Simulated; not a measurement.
## The self-interstitial N_i (6-fold void) in GaN (F-43m) at charge −2

Aim: the structure, spin and electronic states of N_i (6-fold void) in GaN (F-43m) with charge −2. The model is a cell of 54 host atoms with 1 N put in.

Calculated with an electronic-structure code; plane-wave PAW DFT, r2SCAN and HSE06; relaxation and single points of a defect supercell at fixed charge in a uniform background.

**1. The structure**

The cell holds 55 atoms: 27 Ga and 28 N. Its edges and angles: a = 9.542 Å, b = 9.542 Å, c = 9.542 Å, α = 60.0°, β = 60.0°, γ = 60.0°. It derives from GaN (space group F-43m). Nearest the centre at fractional (0.208, 0.875, 0.708): N55 at 0.00 Å, Ga35 at 1.86 Å, N6 at 1.86 Å, Ga5 at 1.86 Å, Ga23 at 1.86 Å, N18 at 1.86 Å, N36 at 1.86 Å, N34 at 2.92 Å. The cell carries charge −2.

Coordinates:

```xyz
55
Lattice="0.0000 6.7473 6.7473 6.7473 0.0000 6.7473 6.7473 6.7473 0.0000" Properties=species:S:1:pos:R:3 pbc="T T T"
Ga    0.0000    0.0000    0.0000
N     1.1245    1.1245    1.1245
Ga    2.2491    2.2491    0.0000
N     3.3736    3.3736    1.1245
Ga    4.4982    4.4982    0.0000
N     5.6227    5.6227    1.1245
Ga    2.2491    0.0000    2.2491
N     3.3736    1.1245    3.3736
Ga    4.4981    2.2491    2.2491
N     5.6228    3.3736    3.3736
Ga    6.7473    4.4982    2.2491
N     7.8719    5.6227    3.3736
Ga    4.4982    0.0000    4.4982
N     5.6227    1.1245    5.6227
Ga    6.7473    2.2491    4.4982
N     7.8719    3.3736    5.6227
Ga    8.9964    4.4982    4.4982
N    10.1209    5.6227    5.6227
Ga    0.0000    2.2491    2.2491
N     1.1245    3.3736    3.3736
Ga    2.2491    4.4981    2.2491
N     3.3736    5.6228    3.3736
Ga    4.4982    6.7473    2.2491
N     5.6227    7.8719    3.3736
Ga    2.2491    2.2491    4.4981
N     3.3736    3.3736    5.6228
Ga    4.4981    4.4981    4.4981
N     5.6228    5.6228    5.6228
Ga    6.7473    6.7473    4.4981
N     7.8719    7.8719    5.6228
Ga    4.4982    2.2491    6.7473
N     5.6227    3.3736    7.8719
Ga    6.7473    4.4981    6.7473
N     7.8719    5.6228    7.8719
Ga    8.9964    6.7473    6.7473
N    10.1209    7.8719    7.8719
Ga    0.0000    4.4982    4.4982
N     1.1245    5.6227    5.6227
Ga    2.2491    6.7473    4.4982
N     3.3736    7.8719    5.6227
Ga    4.4982    8.9964    4.4982
N     5.6227   10.1209    5.6227
Ga    2.2491    4.4982    6.7473
N     3.3736    5.6227    7.8719
Ga    4.4981    6.7473    6.7473
N     5.6228    7.8719    7.8719
Ga    6.7473    8.9964    6.7473
N     7.8719   10.1209    7.8719
Ga    4.4982    4.4982    8.9964
N     5.6227    5.6227   10.1209
Ga    6.7473    6.7473    8.9964
N     7.8719    7.8719   10.1209
Ga    8.9964    8.9964    8.9964
N    10.1209   10.1209   10.1209
N    10.6832    6.1850    7.3095
```

Known beforehand: the electronic dielectric constant, 6.00, and the static one, 10.56, computed on the host (DFPT, PBEsol).

The cell's shortest repeat is 9.5 Å.

The total moment is held at 1 μB.

**2. Geometry, r2SCAN**

Random displacements of about 0.05 Å break the site symmetry at the start, so that the relaxation can reach a distorted minimum if there is one. Forces are taken on a 2×2×2 shifted mesh. The cell holds 2 electrons more than the neutral one, with a uniform background that keeps it neutral on the whole. The electron count is odd, so at least one spin is unpaired; this run locks the moment at 1 μB.

Contents of qm2_M1.relax/input.yaml:

```yaml
crystal:
  lattice:
    - [0.0, 2.24909695, 2.24909695]
    - [2.24909695, 0.0, 2.24909695]
    - [2.24909695, 2.24909695, 0.0]
  atoms:
    - { symbol: Ga, position: [0.0, 0.0, 0.0] }
    - { symbol: "N", position: [0.25, 0.25, 0.25] }
  supercell: [3, 3, 3]
  defects:
    - { interstitial: { symbol: "N", position: [0.208333, 0.875, 0.708333] } }
total_charge: -2
basis:
  ecutwfc: 500
  xc_grid: 2
hamiltonian:
  xc: r2scan
  pseudopotentials: { kind: paw, paw: { folder: soft_1 } }
kpoints:
  mp_grid: { grid: [2, 2, 2], shift: [0.5, 0.5, 0.5] }
magnetization:
  spin_polarized: true
  initial_magnetization: 1
  spin_locking: { lock_magnetization: hard }
scf:
  occupations: { method: fixed }
  max_iter: 80
output:
  forces: true
  charged_corrections:
    epsilon: 6.0
    static_epsilon: 10.56
    defect_position: [0.208333, 0.875, 0.708333]
relax:
  f_tol: 0.02
  max_steps: 60
  random_displacement: { amplitude: 0.05, seed: 5464 }
checkpoint:
  write: "../qm2_M1.relax.run"
  compress: false
  write_wavefunctions: true
  write_every: 100000
```

Command:

```
$ dft run input.yaml --threads 32 --pin off --max-ram 84787MiB --backend cuda --events-out ev --progress --plain --runs-dir out --max-vram 78GiB
```

Numbers of over 12 decimals in the logs are rounded to 6 here.

The program printed:

```text
[... repeated set-up lines and file paths are left out, and long positions are rounded to six places ...]
Warning: This run holds its total moment fixed (magnetization.spin_locking.lock_magnetization: hard) and mixes its density by anderson or broyden (scf.mixing.algorithm, typed or taken by auto). [...]
Engine: dft, aarch64-unknown-linux-gnu
Pseudopotentials: kind: paw
Pseudopotential: Ga, paw, valence charge 13, recommended cutoff 500 eV (meta_gga), soft_1/Ga.paw
Pseudopotential: N, paw, valence charge 5, recommended cutoff 500 eV (meta_gga), soft_1/N.paw
Functional definition: r2SCAN
  parameter k0 = 0.174
  parameter k1 = 0.065
  parameter a1 = 4.9479
  exchange = r2scan_x(k0 = k0, k1 = k1, a1 = a1)
  correlation = r2scan_c
[...]
Crystal: 55 atoms, lattice volume = 614.353 Å³
Basis set: ecut = 500 eV, 15593 PW (Γ), exchange–correlation on 144×144×144 points (8 copies of the dense FFT grid, shifted against one another)
Bands: 302, of which v1, the nominal top of the filled ones, is band 247 counted from 1 (246 counted from 0)
Symmetry: 1 space group operations
k-points: 4 of 8 (time reversal used)
Non-local potential: Ga, projectors of the file, l = 0: 2, l = 1: 2, l = 2: 3, l = 3: 1
Non-local potential: N, projectors of the file, l = 0: 2, l = 1: 2, l = 2: 1
PAW form: soft (Blöchl's): semilocal exchange-correlation on the pseudo side does not see the compensation charge
PAW frozen core: Ga, regenerated for the run's functional (the file was generated under x = pbe(κ = 0.804, μ = 0.219515), c = pbe(β = 0.066725))
PAW frozen core: N, regenerated for the run's functional (the file was generated under x = pbe(κ = 0.804, μ = 0.219515), c = pbe(β = 0.066725))
PAW one-centre angular grid: Ga, 590 points (default); XC on 160 Gauss nodes
PAW one-centre angular grid: N, 302 points (default); XC on 160 Gauss nodes
Initial density: superposition of atomic densities (chi_scale 0.1, normalization cell, long waves kept (reshape's long-wave potential 0.22 eV rms))
Starting moments: Σ|m| = 1 μB on 55 of 55 sites
Initial wavefunctions: pseudopotential atomic-orbital guess
[...]
Functional: x = r2scan, c = r2scan; τ floored in thin density (d = 2e-4 eV/Å³)
SCF iter   1: F=—  HF=-113118.928275 eV  |Δ(HF+E_count)|=         —  Δρ=5.36e-2 (↑5.21e-2 ↓5.36e-2)  dr2=6.12e1  dr2_τ=2.02e0  dr2_m=5.51e-2  M=1.000 μB ∫|m|=1.015 μB  Hψ=6397
preconditioner: auto → Resta (q_TF=auto, 2.630 Å⁻¹)  ε∞=4.6  [insulator: Δε(μ)=0.034 eV  Ē_g=17.500 eV  n_scr=168 (ndim 8)  ℏωp=33.3 eV  f_vac=0.000  ε∞_Penn≈4.6]
spin=Collinear: Resta preconditioning applied to the charge; magnetization (m = ρ↑ − ρ↓) channel mixes plain (no charge-response kernel on spin).
SCF iter   2: F=—  HF=-113110.379215 eV  |Δ(HF+E_count)|=    8.55e0  Δρ=3.44e-2 (↑3.44e-2 ↓3.33e-2)  dr2=2.17e1  dr2_τ=1.04e-1  dr2_m=4.55e-2  M=1.000 μB ∫|m|=1.075 μB  Hψ=4100  κ⁻¹=1.0e0(r=1)
[...]
SCF iter  12: F=-113109.740319 eV  HF=-113109.740312 eV  |Δ(HF+E_count)|=   1.85e-5  Δρ=1.73e-5 (↑1.73e-5 ↓1.70e-5)  dr2=2.53e-6  dr2_τ=2.68e-8  dr2_m=2.80e-8  M=1.000 μB ∫|m|=1.813 μB  Hψ=6392
SCF 1 converged in 12 iterations: F = -113109.740319 eV  dr2 = 2.53e-6
  greatest PAW one-centre occupation: 0.995 electrons in one spin orbital (limit 2), on the Ga atom at site 34 (counted from 0), in its partial waves of l = 2
relax step   1: F+E_penalty+E_count = -113109.74031946 eV  Δ(F+E_penalty+E_count) = +0.000e0 eV  max|allowed force component| = 6.903e0 eV/Å  Δτ_max = 0.0000 Å  (12 SCF iters, dr2 threshold 1.00e-5 eV, accepted)
[... the SCF cycles and remarks between the steps are left out from here to the last step ...]
relax step   2: F+E_penalty+E_count = -113113.11731802 eV  Δ(F+E_penalty+E_count) = -3.377e0 eV  max|allowed force component| = 4.960e0 eV/Å  Δτ_max = 0.1520 Å  (11 SCF iters, dr2 threshold 1.00e-4 eV, accepted)
relax step   3: F+E_penalty+E_count = -113115.26841502 eV  Δ(F+E_penalty+E_count) = -2.151e0 eV  max|allowed force component| = 1.498e0 eV/Å  Δτ_max = 0.1949 Å  (8 SCF iters, dr2 threshold 1.00e-4 eV, accepted)
relax step   4: F+E_penalty+E_count = -113115.71357208 eV  Δ(F+E_penalty+E_count) = -4.452e-1 eV  max|allowed force component| = 9.377e-1 eV/Å  Δτ_max = 0.2000 Å  (8 SCF iters, dr2 threshold 1.00e-4 eV, accepted)
relax step   5: F+E_penalty+E_count = -113116.04623321 eV  Δ(F+E_penalty+E_count) = -3.327e-1 eV  max|allowed force component| = 9.830e-1 eV/Å  Δτ_max = 0.1952 Å  (8 SCF iters, dr2 threshold 8.02e-5 eV, accepted)
relax step   6: F+E_penalty+E_count = -113116.40990223 eV  Δ(F+E_penalty+E_count) = -3.637e-1 eV  max|allowed force component| = 1.011e0 eV/Å  Δτ_max = 0.1950 Å  (7 SCF iters, dr2 threshold 1.00e-4 eV, accepted)
relax step   7: F+E_penalty+E_count = -113116.64333872 eV  Δ(F+E_penalty+E_count) = -2.334e-1 eV  max|allowed force component| = 1.017e0 eV/Å  Δτ_max = 0.1941 Å  (8 SCF iters, dr2 threshold 1.00e-4 eV, accepted)
relax step   8: F+E_penalty+E_count = -113116.91020701 eV  Δ(F+E_penalty+E_count) = -2.669e-1 eV  max|allowed force component| = 6.071e-1 eV/Å  Δτ_max = 0.2000 Å  (8 SCF iters, dr2 threshold 1.00e-4 eV, accepted)
relax step   9: F+E_penalty+E_count = -113116.91696690 eV  Δ(F+E_penalty+E_count) = -6.760e-3 eV  max|allowed force component| = 7.740e-1 eV/Å  Δτ_max = 0.1059 Å  (7 SCF iters, dr2 threshold 1.00e-4 eV, accepted)
relax step  10: F+E_penalty+E_count = -113116.97099922 eV  Δ(F+E_penalty+E_count) = -5.403e-2 eV  max|allowed force component| = 1.355e-1 eV/Å  Δτ_max = 0.0441 Å  (6 SCF iters, dr2 threshold 1.00e-4 eV, accepted)
relax step  11: F+E_penalty+E_count = -113116.97267012 eV  Δ(F+E_penalty+E_count) = -1.671e-3 eV  max|allowed force component| = 4.645e-2 eV/Å  Δτ_max = 0.0190 Å  (7 SCF iters, dr2 threshold 1.15e-6 eV, accepted)
relax step  12: F+E_penalty+E_count = -113116.97360975 eV  Δ(F+E_penalty+E_count) = -9.396e-4 eV  max|allowed force component| = 2.058e-2 eV/Å  Δτ_max = 0.0038 Å  (8 SCF iters, accepted)
[...]
relax step  13: F+E_penalty+E_count = -113116.97370000 eV  Δ(F+E_penalty+E_count) = -9.025e-5 eV  max|allowed force component| = 1.239e-2 eV/Å  Δτ_max = 0.0015 Å  (7 SCF iters, accepted)
[...]
SCF iter   2: F=-113116.973700 eV  HF=-113116.973700 eV  |Δ(HF+E_count)|=   5.53e-9  Δρ=4.85e-7 (↑4.85e-7 ↓4.84e-7)  dr2=4.54e-9  dr2_τ=3.28e-11  dr2_m=1.16e-11  M=1.000 μB ∫|m|=1.196 μB  Hψ=4420
SCF 14 converged in 2 iterations: F = -113116.973700 eV  dr2 = 4.54e-9
[...]
NSCF: frozen V_eff on 4 k-points
the band table was solved once a step of the walk had ended and its energy, with any forces and stress, was formed, with the checks that follow a solve (7753 applications of the Hamiltonian). They found nothing against the state; [...]
SCF converged after 2 iterations
Stability not checked: this state was not tested for a lower state beside it, because the mixer in use, unlike msr1, does not test its closes by its own steps (another_mixer; see scf.mixing.algorithm and scf.lower_state_search)
Magnetization: 1.0000 μB (247.0000 up, 246.0000 down)
Absolute magnetization: 1.1986 μB (∫|ρ↑−ρ↓|, with the PAW one-centre terms)
Spin contamination: 0.0076 ħ² per cell (⟨S²⟩ above its minimum at these occupations)
Per-site moments (μB) at R_I (Å): [(7.891719369359571e-5, 0.765458), (-0.000497959, 0.796063), (9.4630025027652e-5, 0.765438), [... 6 left out ...]
Free energy (F): -113116.973700 eV
Harris-Foulkes:  -113116.973700 eV  (|F-HF|=5.33e-9)
Internal energy: -113116.973700 eV  (E = F + TS)
E sigma→0 (E₀):  -113116.973700 eV
Fermi energy:    11.075940 (↑ 10.904917, ↓ 11.075940) eV
--- Per-component energies (eV) ---
  E_band       = -311.891486
  E_kinetic    = 6673.636369
  E_local      = -38256.284969  (includes V_loc(G=0)·N_el)
  E_nonlocal   = -1388.126869
  E_hartree    = 24291.670061
  E_xc         = -3213.550667
  E_vxc        = -3901.812916  (∫ρ·V_xc dr)
  E_paw        = -57954.026313  (= ΣΔE_a)
  E_vpaw       = -12235.689099  (= ΣTr[D̂ρ^β])
  E_aug_tail   = 0.000688  (compensation charges beyond the density's cutoff)
  E_vtau       = 213.045328  (kinetic-family band-sum trace: ∫τ·v_τ [+ j·A + Jᵃ·Aᵃ] dr)
  E_ewald      = -43251.831422
  E_core_change = -18.460579  (= ΣΔE_core)
  E_smearing   = -0.000000  (= −TS)
  E_closure    = -0.000000  (closes the sum)
  E_deformation_potential = -36.530627  (in the stress; not in F)
  Σ components = -113116.973700   (vs F -113116.973700, Δ=0.00e0)
--- Forces (eV/Å), atoms counted from 1 ---
  atom   1  Ga    -0.00175851    -0.00098912     0.00081533
  atom   2  N      0.00099313     0.00124749    -0.00112778
  [... 2 atoms left out ...]
  atom   5  Ga    -0.00089254    -0.00432934    -0.00133835
  atom   6  N      0.00298677     0.00101099    -0.00049965
  [... 49 more lines of this table ...]
  max |Σ_I F_I| component: 3.86e-3 eV/Å
--- Charged-cell corrections in eV (Makov–Payne, q = -2.000 e, ε = 10.560) ---
  F (periodic)     = -113116.973700  (uncorrected; the corrections below are reported, never added to it)
  E_corr1          = +0.926584  (monopole, q²α_M/2εL)
  F Makov-Payne    = -113116.047116  (F + E_corr1; no measured alignment; for a localised charge, not one spread in a band: unchecked)
  no potential alignment in this run, which stands beside a crystal: run the host's input off dft write-host-input, and read the two finished runs by dft place-levels (neither reads a slab, a wire or a sheet, whose cell leaves a vacuum)
--- Band table (eV; the first three rows and the last of 8) ---
  k-point 0 ↑: bands = ["-7.3391", "-6.8691", "-6.6783", "-6.5799", "-6.5782", "-6.5133", "-6.4829", "-6.4825", "-6.4089", "-6.3878", [... rest cut ...]
  k-point 1 ↑: bands = ["-7.1588", "-6.9775", "-6.7965", "-6.7006", "-6.6427", "-6.5167", "-6.4358", "-6.4175", "-6.3778", "-6.3473", [... rest cut ...]
--- Relaxed structure (13 steps of the walk, 13 accepted, 0 SCFs on fresh bases) ---
  F+E_penalty+E_count = -113116.97370000 eV   max|allowed force component| = 1.239e-2 eV/Å
  atoms:
    - { symbol: Ga, position: [-0.005278, 0.002302, 0.007318] }
    - { symbol: N, position: [0.082852, 0.083754, 0.085355] }
    [... 2 atoms left out ...]
    - { symbol: Ga, position: [0.009032, 0.006603, 0.660857] }
    - { symbol: N, position: [0.065296, 0.100722, 0.770029] }
  [... 49 more lines of this table ...]
```

Run time: 25 s. Hardware: 1 × NVIDIA GB200 with 32 threads of Arm Neoverse V2, shared host; peak memory 3.5 GiB; 2.1 min of CPU time.

Relaxation path:

| step | energy less that of the first step (eV) | largest force component (eV/Å) |
| --- | --- | --- |
| 1 | 0.0000 | 6.9033 |
| 2 | -3.3770 | 4.9596 |
| 3 | -5.5281 | 1.4976 |
| 4 | -5.9733 | 0.9377 |
| 5 | -6.3059 | 0.9830 |
| 6 | -6.6696 | 1.0107 |
| 7 | -6.9030 | 1.0175 |
| 8 | -7.1699 | 0.6071 |
| 9 | -7.1766 | 0.7740 |
| 10 | -7.2307 | 0.1355 |
| 11 | -7.2324 | 0.0464 |
| 12 | -7.2333 | 0.0206 |
| 13 | -7.2334 | 0.0124 |

The atoms that moved most (Å, from the sites as typed, ahead of the random displacement, the mean shift of all atoms taken out):

| atom | dx | dy | dz | length |
| --- | --- | --- | --- | --- |
| N55 | -0.553 | -0.552 | 0.549 | 0.955 |
| N36 | 0.010 | 0.250 | -0.011 | 0.250 |
| N6 | 0.250 | 0.010 | -0.010 | 0.250 |
| N34 | -0.229 | 0.010 | -0.009 | 0.230 |
| N4 | 0.010 | -0.229 | -0.009 | 0.230 |
| Ga21 | 0.019 | 0.019 | -0.120 | 0.123 |
| Ga23 | 0.001 | 0.001 | -0.121 | 0.121 |
| N18 | 0.011 | 0.011 | -0.105 | 0.106 |

The largest force component ends at 0.0124 eV/Å, within the tolerance of 0.02 eV/Å. The energy fell by 7.23 eV, counted from the randomly displaced start.

Neighbours of N55 at the end:

| atom | distance (Å) |
| --- | --- |
| Ga35 | 1.876 |
| Ga5 | 1.876 |
| Ga23 | 1.877 |
| Ga21 | 1.878 |
| N18 | 2.341 |
| N22 | 2.346 |
| N34 | 2.488 |
| N4 | 2.488 |
| N36 | 2.489 |
| N6 | 2.489 |

(Continued in part 2 of 2.)

[Logs are printed without paths, hosts, clocks, repeated set-up lines and the standing remarks that a program may print on its own settings, such as how far it seeks lower states.]

[Hosts, paths, dates, database ids (printed as entryN), source tags and the programs' standing remarks are cut or masked in the printed files.]

[A defect's name tells the site on which it was built; relaxed atoms can leave that site.]

[For some hosts the program warned that the k-mesh of the response run may be too coarse for force constants and the static dielectric constant; such warnings are not shown here.]
